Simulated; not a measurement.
## Where P_Mg puts its levels in the gap of MgF2 (P4_2/mnm)

Aim: at which Fermi levels does P_Mg in MgF2 (P4_2/mnm) change its charge? The model is a cell of 72 host atoms with 1 Mg taken out and 1 P put in.

Main program and level: unnamed code; place-levels on PBEsol runs: charge-transition levels and formation energies with image-charge correction and potential alignment at the atomic sites; PAW set soft_1.

### Step 1. The structure

The cell holds 72 atoms: 23 Mg, 48 F and 1 P. Its edges and angles: a = 9.279 Å, b = 9.279 Å, c = 9.191 Å, α = 90.0°, β = 90.0°, γ = 90.0°. It derives from MgF2 (space group P4_2/mnm). Nearest the centre at fractional (0.500, 0.500, 0.667): P68 at 0.00 Å, F15 at 1.99 Å, F71 at 1.99 Å, F28 at 2.00 Å, F54 at 2.00 Å, F34 at 2.00 Å, F48 at 2.00 Å, Mg62 at 3.06 Å.

Screening for the image-charge correction: ε∞ = (2.03, 2.03, 2.06), ε0 = (5.73, 5.73, 4.84), from a response run on this crystal (DFPT, PBEsol) at that run's own cell.

The cell's shortest repeat is 9.2 Å.

### Step 2. Charge states

Levels follow from differences of total energies between charge states, each relaxed by itself.

Random displacements of about 0.05 Å break the site symmetry at the start, so that the relaxation can reach a distorted minimum if there is one. Forces are taken at one point at (¼, ¼, ¼). The cell holds 1 electron more than the neutral one, with a uniform background that keeps it neutral on the whole.

The sampling was tested on the host first: at the k-points planned (1x1x1 shifted 0.25 0.25 0.25) its energy lies 0.000 eV an atom from the dense-mesh value, under the bound of 0.02 eV set for this test; that bounds the host's error, not the defect's.

One state's input; the others differ in charge, spin, start and seed, and in occupations where the table says so.

qm1.relax/input.yaml reads:

```yaml
crystal:
  lattice:
    - [9.27873723, 0.0, 0.0]
    - [0.0, 9.27873723, 0.0]
    - [0.0, 0.0, 9.19092355]
  atoms:
    - { symbol: Mg, position: [0.25, 0.25, 0.16666667] }
    - { symbol: Mg, position: [0.0, 0.0, 0.0] }
[... 4 atom lines left out ...]
    - { symbol: Mg, position: [0.25, 0.25, 0.5] }
[... 5 atom lines left out ...]
    - { symbol: Mg, position: [0.25, 0.25, 0.83333333] }
[... 1 atom line left out ...]
    - { symbol: F, position: [0.34826869, 0.34826869, 0.66666667] }
[... 9 atom lines left out ...]
    - { symbol: Mg, position: [0.25, 0.75, 0.5] }
[... 2 atom lines left out ...]
    - { symbol: F, position: [0.40173131, 0.59826869, 0.5] }
[... 4 atom lines left out ...]
    - { symbol: F, position: [0.34826869, 0.84826869, 0.66666667] }
    - { symbol: F, position: [0.40173131, 0.59826869, 0.83333333] }
    - { symbol: F, position: [0.15173131, 0.65173131, 0.66666667] }
[... 7 atom lines left out ...]
    - { symbol: Mg, position: [0.75, 0.25, 0.5] }
[... 4 atom lines left out ...]
    - { symbol: F, position: [0.59826869, 0.40173131, 0.5] }
    - { symbol: Mg, position: [0.75, 0.25, 0.83333333] }
[... 1 atom line left out ...]
    - { symbol: F, position: [0.84826869, 0.34826869, 0.66666667] }
[... 1 atom line left out ...]
    - { symbol: F, position: [0.65173131, 0.15173131, 0.66666667] }
    - { symbol: F, position: [0.59826869, 0.40173131, 0.83333333] }
[... 1 atom line left out ...]
    - { symbol: Mg, position: [0.5, 0.5, 0.0] }
[... 4 atom lines left out ...]
    - { symbol: Mg, position: [0.75, 0.75, 0.5] }
    - { symbol: Mg, position: [0.5, 0.5, 0.33333333] }
[... 4 atom lines left out ...]
    - { symbol: Mg, position: [0.75, 0.75, 0.83333333] }
    - { symbol: P, position: [0.5, 0.5, 0.66666667] }
[... 2 atom lines left out ...]
    - { symbol: F, position: [0.65173131, 0.65173131, 0.66666667] }
    - { symbol: F, position: [0.59826869, 0.90173131, 0.83333333] }
  host:
    repeats: [2, 2, 3]
    atoms:
      - { symbol: Mg, position: [0.5, 0.5, 0.5] }
      - { symbol: Mg, position: [0.0, 0.0, 0.0] }
      - { symbol: F, position: [0.69653738, 0.69653738, 0.0] }
      - { symbol: F, position: [0.80346262, 0.19653738, 0.5] }
      - { symbol: F, position: [0.30346262, 0.30346262, 0.0] }
      - { symbol: F, position: [0.19653738, 0.80346262, 0.5] }
total_charge: -1
basis:
  ecutwfc: 420
  xc_grid: 2
hamiltonian:
  xc: pbesol
  pseudopotentials: { kind: paw, paw: { folder: soft_1 }, xc_functional: pbe }
kpoints:
  mp_grid: { grid: [1, 1, 1], shift: [0.25, 0.25, 0.25] }
scf:
  occupations: { method: fixed }
  max_iter: 60
output:
  forces: true
  charged_corrections:
    epsilon: [2.03, 2.03, 2.06]
    static_epsilon: [5.73, 5.73, 4.84]
    defect_position: [0.5, 0.5, 0.666667]
relax:
  f_tol: 0.02
  max_steps: 80
  random_displacement: { amplitude: 0.05, seed: 5015 }
checkpoint:
  write: "../qm1.relax.run"
  compress: false
  write_wavefunctions: true
  write_every: 100000
```

On the command line:

```bash
$ dft run input.yaml --threads 4 --pin off --max-ram 15073MiB --backend cpu --events-out ev --progress --plain --runs-dir out
```

The relaxed structure is kept and the sampling changed to a 2×2×2 shifted mesh.

The run of this state that the levels use, under PBEsol:

qm1.point/input.yaml reads:

```yaml
crystal:
  checkpoint: "../qm1.relax.run"
  host: checkpoint
total_charge: -1
basis:
  ecutwfc: 420
  xc_grid: 2
hamiltonian:
  xc: pbesol
  pseudopotentials: { kind: paw, paw: { folder: soft_1 }, xc_functional: pbe }
kpoints:
  mp_grid: { grid: [2, 2, 2], shift: [0.5, 0.5, 0.5] }
scf:
  occupations: { method: fermi_dirac, width: 0.01 }
  max_iter: 60
output:
  forces: true
  eigenvalues: true
  charged_corrections:
    epsilon: [2.03, 2.03, 2.06]
    static_epsilon: [5.73, 5.73, 4.84]
    defect_position: [0.5, 0.5, 0.666667]
  eigenstates: { localisation: true }
  populations: true
  band_densities: [{ bands: [v1, v1] }, { bands: [c1, c1] }]
  write_density: true
  write_potential: true
  volumetric_format: npy
  elf: true
checkpoint:
  read: "../qm1.relax.run"
  write: "../qm1.point.run"
  compress: false
  write_wavefunctions: false
  write_every: 100000
```

Relaxations under PBEsol at one point at (¼, ¼, ¼); times on 4 threads of Arm Neoverse V1, shared host:

```csv
charge,moment (μB),occupations,outcome,steps,largest displacement against the far atoms (Å),time
−1,0,fixed,converged,13,0.94,2.9 min
0,1,fixed,converged,9,0.48,3.9 min
+1,0,fixed,converged,13,0.29,2.7 min
+2,1,fixed,not converged,-,-,2 min
+2,1,fermi-dirac,converged,12,0.36,6.1 min
```

Single points under PBEsol at a 2×2×2 shifted mesh; times on 4 threads of Arm Neoverse V1, shared host:

| charge | moment (μB) | occupations | outcome | time |
| --- | --- | --- | --- | --- |
| −1 | 0 | fermi-dirac | converged | 86 s |
| 0 | 1 | fermi-dirac | converged | 3.2 min |
| +1 | 0 | fermi-dirac | converged | 81 s |
| +2 | 1 | fermi-dirac | converged | 3.3 min |

Distances (Å) from P68 to the nearest atoms after relaxation with PBEsol:

| charge | moment (μB) | 1. | 2. | 3. | 4. | 5. | 6. |
| --- | --- | --- | --- | --- | --- | --- | --- |
| −1 | 0 | F 2.06 | F 2.06 | F 2.09 | F 2.09 | F 2.85 | F 2.85 |
| 0 | 1 | F 1.98 | F 2.00 | F 2.01 | F 2.02 | F 2.47 | F 2.47 |
| +1 | 0 | F 1.76 | F 1.76 | F 1.90 | F 2.01 | F 2.19 | F 2.19 |
| +2 | 1 | F 1.67 | F 1.67 | F 1.76 | F 1.76 | F 1.98 | F 1.98 |

### Step 3. Levels against the band edges, PBEsol

A charged cell interacts with its images and the background, and its potential has another zero than the host's. place-levels removes the first by a point-charge model, screened by the static dielectric constant since the ions have relaxed around the charge, and the second by comparing potentials at atoms far from the defect.

The host is a run of the defect-free crystal in the same cutoffs, grids and k-points, so that basis and sampling errors cancel in part in the differences. Its band edges come from a run of the primitive cell that searches the zone for them. The host is run in a cell of 18 atoms on a matching mesh. Chemical potentials are energies per atom of Mg (hcp) and P (black phosphorus), run with the same functional and cutoff.

levels.point.yaml reads:

```yaml
host:
  run: host.point.run
  levels_from: { run: edges.point.run }
states: [qm1.point.run, q0_M1.point.run, qp1.point.run, qp2_M1.point.run]
geometry_from:
  qm1.point.run: qm1.relax.run
  q0_M1.point.run: q0_M1.relax.run
  qp1.point.run: qp1.relax.run
  qp2_M1.point.run: qp2_M1.relax_smeared.run
  host.point.run: host.relax.run
chemical_potentials:
  Mg:
    energy: -1912.054729
    dataset: "<sha256 of the dataset>"
  P:
    energy: -740.035429
    dataset: "<sha256 of the dataset>"
epsilon: [2.03, 2.03, 2.06]
static_epsilon: [5.73, 5.73, 4.84]
vertical:
  - { from: qm1.point.run, to: qm1.point_neutral.run }
  - { from: qp1.point.run, to: qp1.point_neutral.run }
  - { from: qp2_M1.point.run, to: qp2_M1.point_neutral.run }
```

On the command line:

```bash
$ dft place-levels levels.point.yaml -- --threads 4 --pin off --max-ram 15073MiB
```

Numbers of over 12 decimals in the logs are rounded to 6 here.

Output:

```text
[... repeated set-up lines and file paths are left out, and long positions are rounded to six places ...]
(+2/+1) 1.443 eV above the valence edge, 5.444 eV under the conduction edge
(+1/0) 4.780 eV above the valence edge, 2.107 eV under the conduction edge
(0/-1) 5.779 eV above the valence edge, 1.108 eV under the conduction edge
formation energy of charge +2: +2.226 eV with the Fermi level at the valence edge
formation energy of charge +1: +3.669 eV with the Fermi level at the valence edge
formation energy of charge 0: +8.449 eV with the Fermi level at the valence edge
formation energy of charge -1: +14.228 eV with the Fermi level at the valence edge
vertical -1 to 0: no energy, since no alignment is typed
  the change from vertical[0].from (qm1.point.run) to vertical[0].to (qm1.point_neutral.run): by its potential at epsilon [2.03, 2.03, 2.06] it stands at 0.500 0.500 0.667, with an rms radius of about 1.7 Å (0.9 0.9 1.1 Å across the planes of the cell's [...]
vertical +1 to 0: no energy, since no alignment is typed
  the change from vertical[1].from (qp1.point.run) to vertical[1].to (qp1.point_neutral.run): by its potential at epsilon [2.03, 2.03, 2.06] it stands at 0.564 0.429 0.667, with an rms radius of about 4.3 Å (2.4 2.5 2.5 Å across the planes of the cell's [...]
vertical +2 to 0: no energy, since no alignment is typed
  the change from vertical[2].from (qp2_M1.point.run) to vertical[2].to (qp2_M1.point_neutral.run): by its potential at epsilon [2.03, 2.03, 2.06] it stands at 0.506 0.494 0.666, with an rms radius of about 3.8 Å (2.2 2.2 2.2 Å across the planes of the cell's [...]
  edges by pbesol of host.levels_from (edges.point.run), its mesh sampled to repeats of 27.57 Å (the valence edge +0.099 eV and the conduction edge -0.585 eV from those of the host's own run), gap 6.887 eV; the host is sampled to repeats of 26.12 Å
  the defect's cells are sampled to repeats of 26.12 Å, like sampling
  charge +2: -83260.9367 eV with its correction of +1.551 eV, at epsilon [5.73, 5.73, 4.84], aligned at sites: -0.0383 eV, mean over 37 atomic sites at or beyond 4.60 Å from the defect at [0.5000, 0.5000, 0.6667], with +0.000000 for the charge's moments and [...]
  charge +1: -83257.2889 eV with its correction of +0.418 eV, at epsilon [5.73, 5.73, 4.84], aligned at sites: +0.0110 eV, mean over 37 atomic sites at or beyond 4.60 Å from the defect at [0.5000, 0.5000, 0.6667], with +0.000000 for the charge's moments and [...]
  charge 0: +0.000 eV for its dipole among its images, +0.000 omitted
  charge -1: -83242.3198 eV with its correction of +0.332 eV, at epsilon [5.73, 5.73, 4.84], aligned at sites: +0.0750 eV, mean over 37 atomic sites at or beyond 4.60 Å from the defect at [0.5000, 0.5000, 0.6667], with -0.058105 for the charge's moments and [...]
  of states[3] (qp2_M1.point.run): it parts from the run at its places by a charge that spreads by about 2.2 Å along one vector (1.6 Å or more is wide), by its potential at epsilon [2.03, 2.03, 2.06], taken for that of held ions (one typed too small widens [...]
  of states[2] (qp1.point.run): it parts from the run at its places by a charge that spreads by about 2.5 Å along one vector (1.6 Å or more is wide), by its potential at epsilon [2.03, 2.03, 2.06], taken for that of held ions (one typed too small widens it), [...]
  of states[1] (q0_M1.point.run): its alignment with the host at atomic sites is doubtful: the mean over the far sites moves by +0.0691 eV from their farther parts to their nearer, more than 0.05 eV. [...]
  of states[0] (qm1.point.run): its alignment with the host at atomic sites is doubtful: the mean over the far sites moves by +0.1055 eV from their farther parts to their nearer, more than 0.05 eV. [...]
  of vertical[0].from (qm1.point.run): its displacements don't fall off away from the defect: farther atoms stand 0.026 Å off the host's places. [...]
  of vertical[0].to (qm1.point_neutral.run): its displacements don't fall off away from the defect: farther atoms stand 0.026 Å off the host's places. [...]
  of vertical[1].from (qp1.point.run): its displacements don't fall off away from the defect: farther atoms stand 0.027 Å off the host's places. [...]
  of vertical[1].to (qp1.point_neutral.run): its displacements don't fall off away from the defect: farther atoms stand 0.027 Å off the host's places. [...]
  of vertical[2].from (qp2_M1.point.run): its displacements don't fall off away from the defect: farther atoms stand 0.03 Å off the host's places. [...]
  of vertical[2].to (qp2_M1.point_neutral.run): its displacements don't fall off away from the defect: farther atoms stand 0.03 Å off the host's places. [...]
```

Run time: 0.51 s. Hardware: 4 threads of Arm Neoverse V1, shared host.

Levels between the charges placed, in eV above the valence top:

```
        gap (eV)  (+2/+1)  (+1/0)  (0/−1)
PBEsol      6.89     1.44    4.78    5.78
```

Corrections by state:

| charge | moment (μB) | image terms and alignment (eV) | band filling (eV) | ε used | over the lowest of its charge, as the program ranks them, band filling apart (eV) |
| --- | --- | --- | --- | --- | --- |
| +2 | 1.0 | 1.551 | - | principal values (4.84, 5.73, 5.73) | 0.000 |
| +1 | 0.0 | 0.418 | - | principal values (4.84, 5.73, 5.73) | 0.000 |
| 0 | 1.0 | 0.000 | - | - | 0.000 |
| −1 | 0.0 | 0.332 | - | principal values (4.84, 5.73, 5.73) | 0.000 |

The charged structures listed were also run neutral, and place-levels reads from each pair, by the potential or the spins, how wide the charge is by which they differ; that can be the carrier of either run.

```
charge  rms radius (Å)  spread where it is widest against the cell (Å)  wide from (Å)  reading
    +2             3.8                                            2.23           1.59     wide
    +1             4.3                                            2.55           1.59     wide
    −1             1.7                                            1.12           1.59   narrow
```

The neutral runs of these pairs need not share the spin of the lowest neutral state, and very wide values only mean spread over the cell.

From the program's caveats on the states, each cut to its opening words:

- charge +2 (1 μB): it parts from the run at its places by a charge that spreads by about 2.2 Å along one vector (1.6 Å or more is wide), by its potential at epsilon [2.03, 2.03, [...]
- charge +2 (1 μB): its alignment with the host at atomic sites is doubtful: the mean over the far sites moves by +0.1366 eV from their farther parts to their nearer, more than [...]
- charge +2 (1 μB): its displacements don't fall off away from the defect: farther atoms stand 0.03 Å off the host's places
- charge +2 (1 μB), 0 (1 μB): flagged: stability check not made
- charge +1: it parts from the run at its places by a charge that spreads by about 2.5 Å along one vector (1.6 Å or more is wide), by its potential at epsilon [2.03, 2.03, [...]
- charge +1: its alignment with the host at atomic sites is doubtful: the mean over the far sites moves by +0.0731 eV from their farther parts to their nearer, more than [...]
- charge +1: the far atoms show a dipole or second moment of the defect's charge, for which the correction takes or leaves out 0.07 eV: further moments aren't read, and the [...]
- charge +1: its displacements don't fall off away from the defect: farther atoms stand 0.027 Å off the host's places
- charge 0 (1 μB): its alignment with the host at atomic sites is doubtful: the mean over the far sites moves by +0.0691 eV from their farther parts to their nearer, more than [...]
- charge −1: its alignment with the host at atomic sites is doubtful: the mean over the far sites moves by +0.1055 eV from their farther parts to their nearer, more than [...]
- charge −1: the far atoms show a dipole or second moment of the defect's charge, for which the correction takes or leaves out 0.058 eV: further moments aren't read, and [...]
- charge −1: its displacements don't fall off away from the defect: farther atoms stand 0.026 Å off the host's places

The host's formation energy from the elements is -3.531 eV per atom; it sets how far the chemical potentials can move.

Limit set by the element alone; other compounds of these elements are not counted. Chemical potentials from the elements' reference states: F 0.00 eV, Mg -10.59 eV, P 0.00 eV. Formation energy by charge state (F-rich; gap 6.89 eV):

```
charge  at valence top (eV)  at conduction bottom (eV)  correction included (eV)
    +2                -8.37                       5.41                      1.55
    +1                -6.92                      -0.04                      0.42
     0                -2.14                      -2.14                      0.00
    −1                 3.64                      -3.25                      0.33
```

(Fermi level (eV), lowest formation energy (eV)): (0.00, -8.37), (0.63, -7.12), (1.25, -5.86), (1.88, -5.05), (2.50, -4.42), (3.13, -3.80), (3.76, -3.16), (4.38, -2.54), (5.01, -2.14), (5.64, -2.14), (6.26, -2.63), (6.89, -3.25)

Limit set by the element alone; other compounds of these elements are not counted. Chemical potentials from the elements' reference states: Mg 0.00 eV, F -5.30 eV, P 0.00 eV. Formation energies (Mg-rich), with the Fermi level at the valence top and at the conduction bottom (gap 6.89 eV):

```csv
charge,at valence top (eV),at conduction bottom (eV),correction included (eV)
+2,2.23,16.00,1.55
+1,3.67,10.56,0.42
0,8.45,8.45,0.00
−1,14.23,7.34,0.33
```

(Fermi level (eV), lowest formation energy (eV)): (0.00, 2.23), (0.63, 3.48), (1.25, 4.73), (1.88, 5.55), (2.50, 6.17), (3.13, 6.80), (3.76, 7.43), (4.38, 8.05), (5.01, 8.45), (5.64, 8.45), (6.26, 7.97), (6.89, 7.34)

### Step 4. Results

- gap of the host: 6.89 eV (PBEsol)
- level (plus 2/plus 1): 1.44 eV above the valence top
- level (plus 1/0): 4.78 eV above the valence top
- level (0/minus 1): 5.78 eV above the valence top
- lowest of the charges placed, just above the valence top (0.02 eV): +2
- lowest of the charges placed, just below the conduction bottom (0.02 eV): −1
- lowest formation energy at mid-gap of the charges run, F-rich: -3.48 eV
- lowest formation energy at mid-gap of the charges run, Mg-rich: 7.11 eV

In words: Of the charges placed (−1, 0, +1 and +2), the lowest changes at 1.44 eV (+2/+1), 4.78 eV (+1/0) and 5.78 eV (0/−1) above the valence top, in a gap of 6.89 eV. Charges above +2 and below −1 were not placed, so these runs say nothing of levels that involve them. States placed: +2 at 1 μB; +1 at 0 μB; 0 at 1 μB; −1 at 0 μB. Other spin states or structures, where not listed, weren't placed. Corrections reach 1.6 eV, so the cell is small for these charges and their levels are rough. P is taken at its element; compounds, which aren't counted here, bound the chemical potentials and would shift these formation energies. The lowest formation energy (F-rich) is negative across the gap, so the defect would form by itself: these chemical potentials lie beyond what competing compounds allow, or the host is unstable against it. The program doubts the alignment of potentials for at least one state, a sign that the cell is small. Keep in mind: PBEsol makes the gap too small and tends to spread out bound carriers; where a gas molecule sets a chemical potential or the host's formation energy, its binding is uncorrected.

[Logs are printed without paths, hosts, clocks, repeated set-up lines and the standing remarks that a program may print on its own settings, such as how far it seeks lower states.]

[Hosts, paths, dates, database ids (printed as entryN), source tags and the programs' standing remarks are cut or masked in the printed files.]

[Where a table of states has a column of steps, it counts the stored structures, which are thinned; the runs took as many ionic steps or more.]

[A defect's name tells the site on which it was built; relaxed atoms can leave that site.]

[For some hosts the program warned that the k-mesh of the response run may be too coarse for force constants and the static dielectric constant; such warnings are not shown here.]
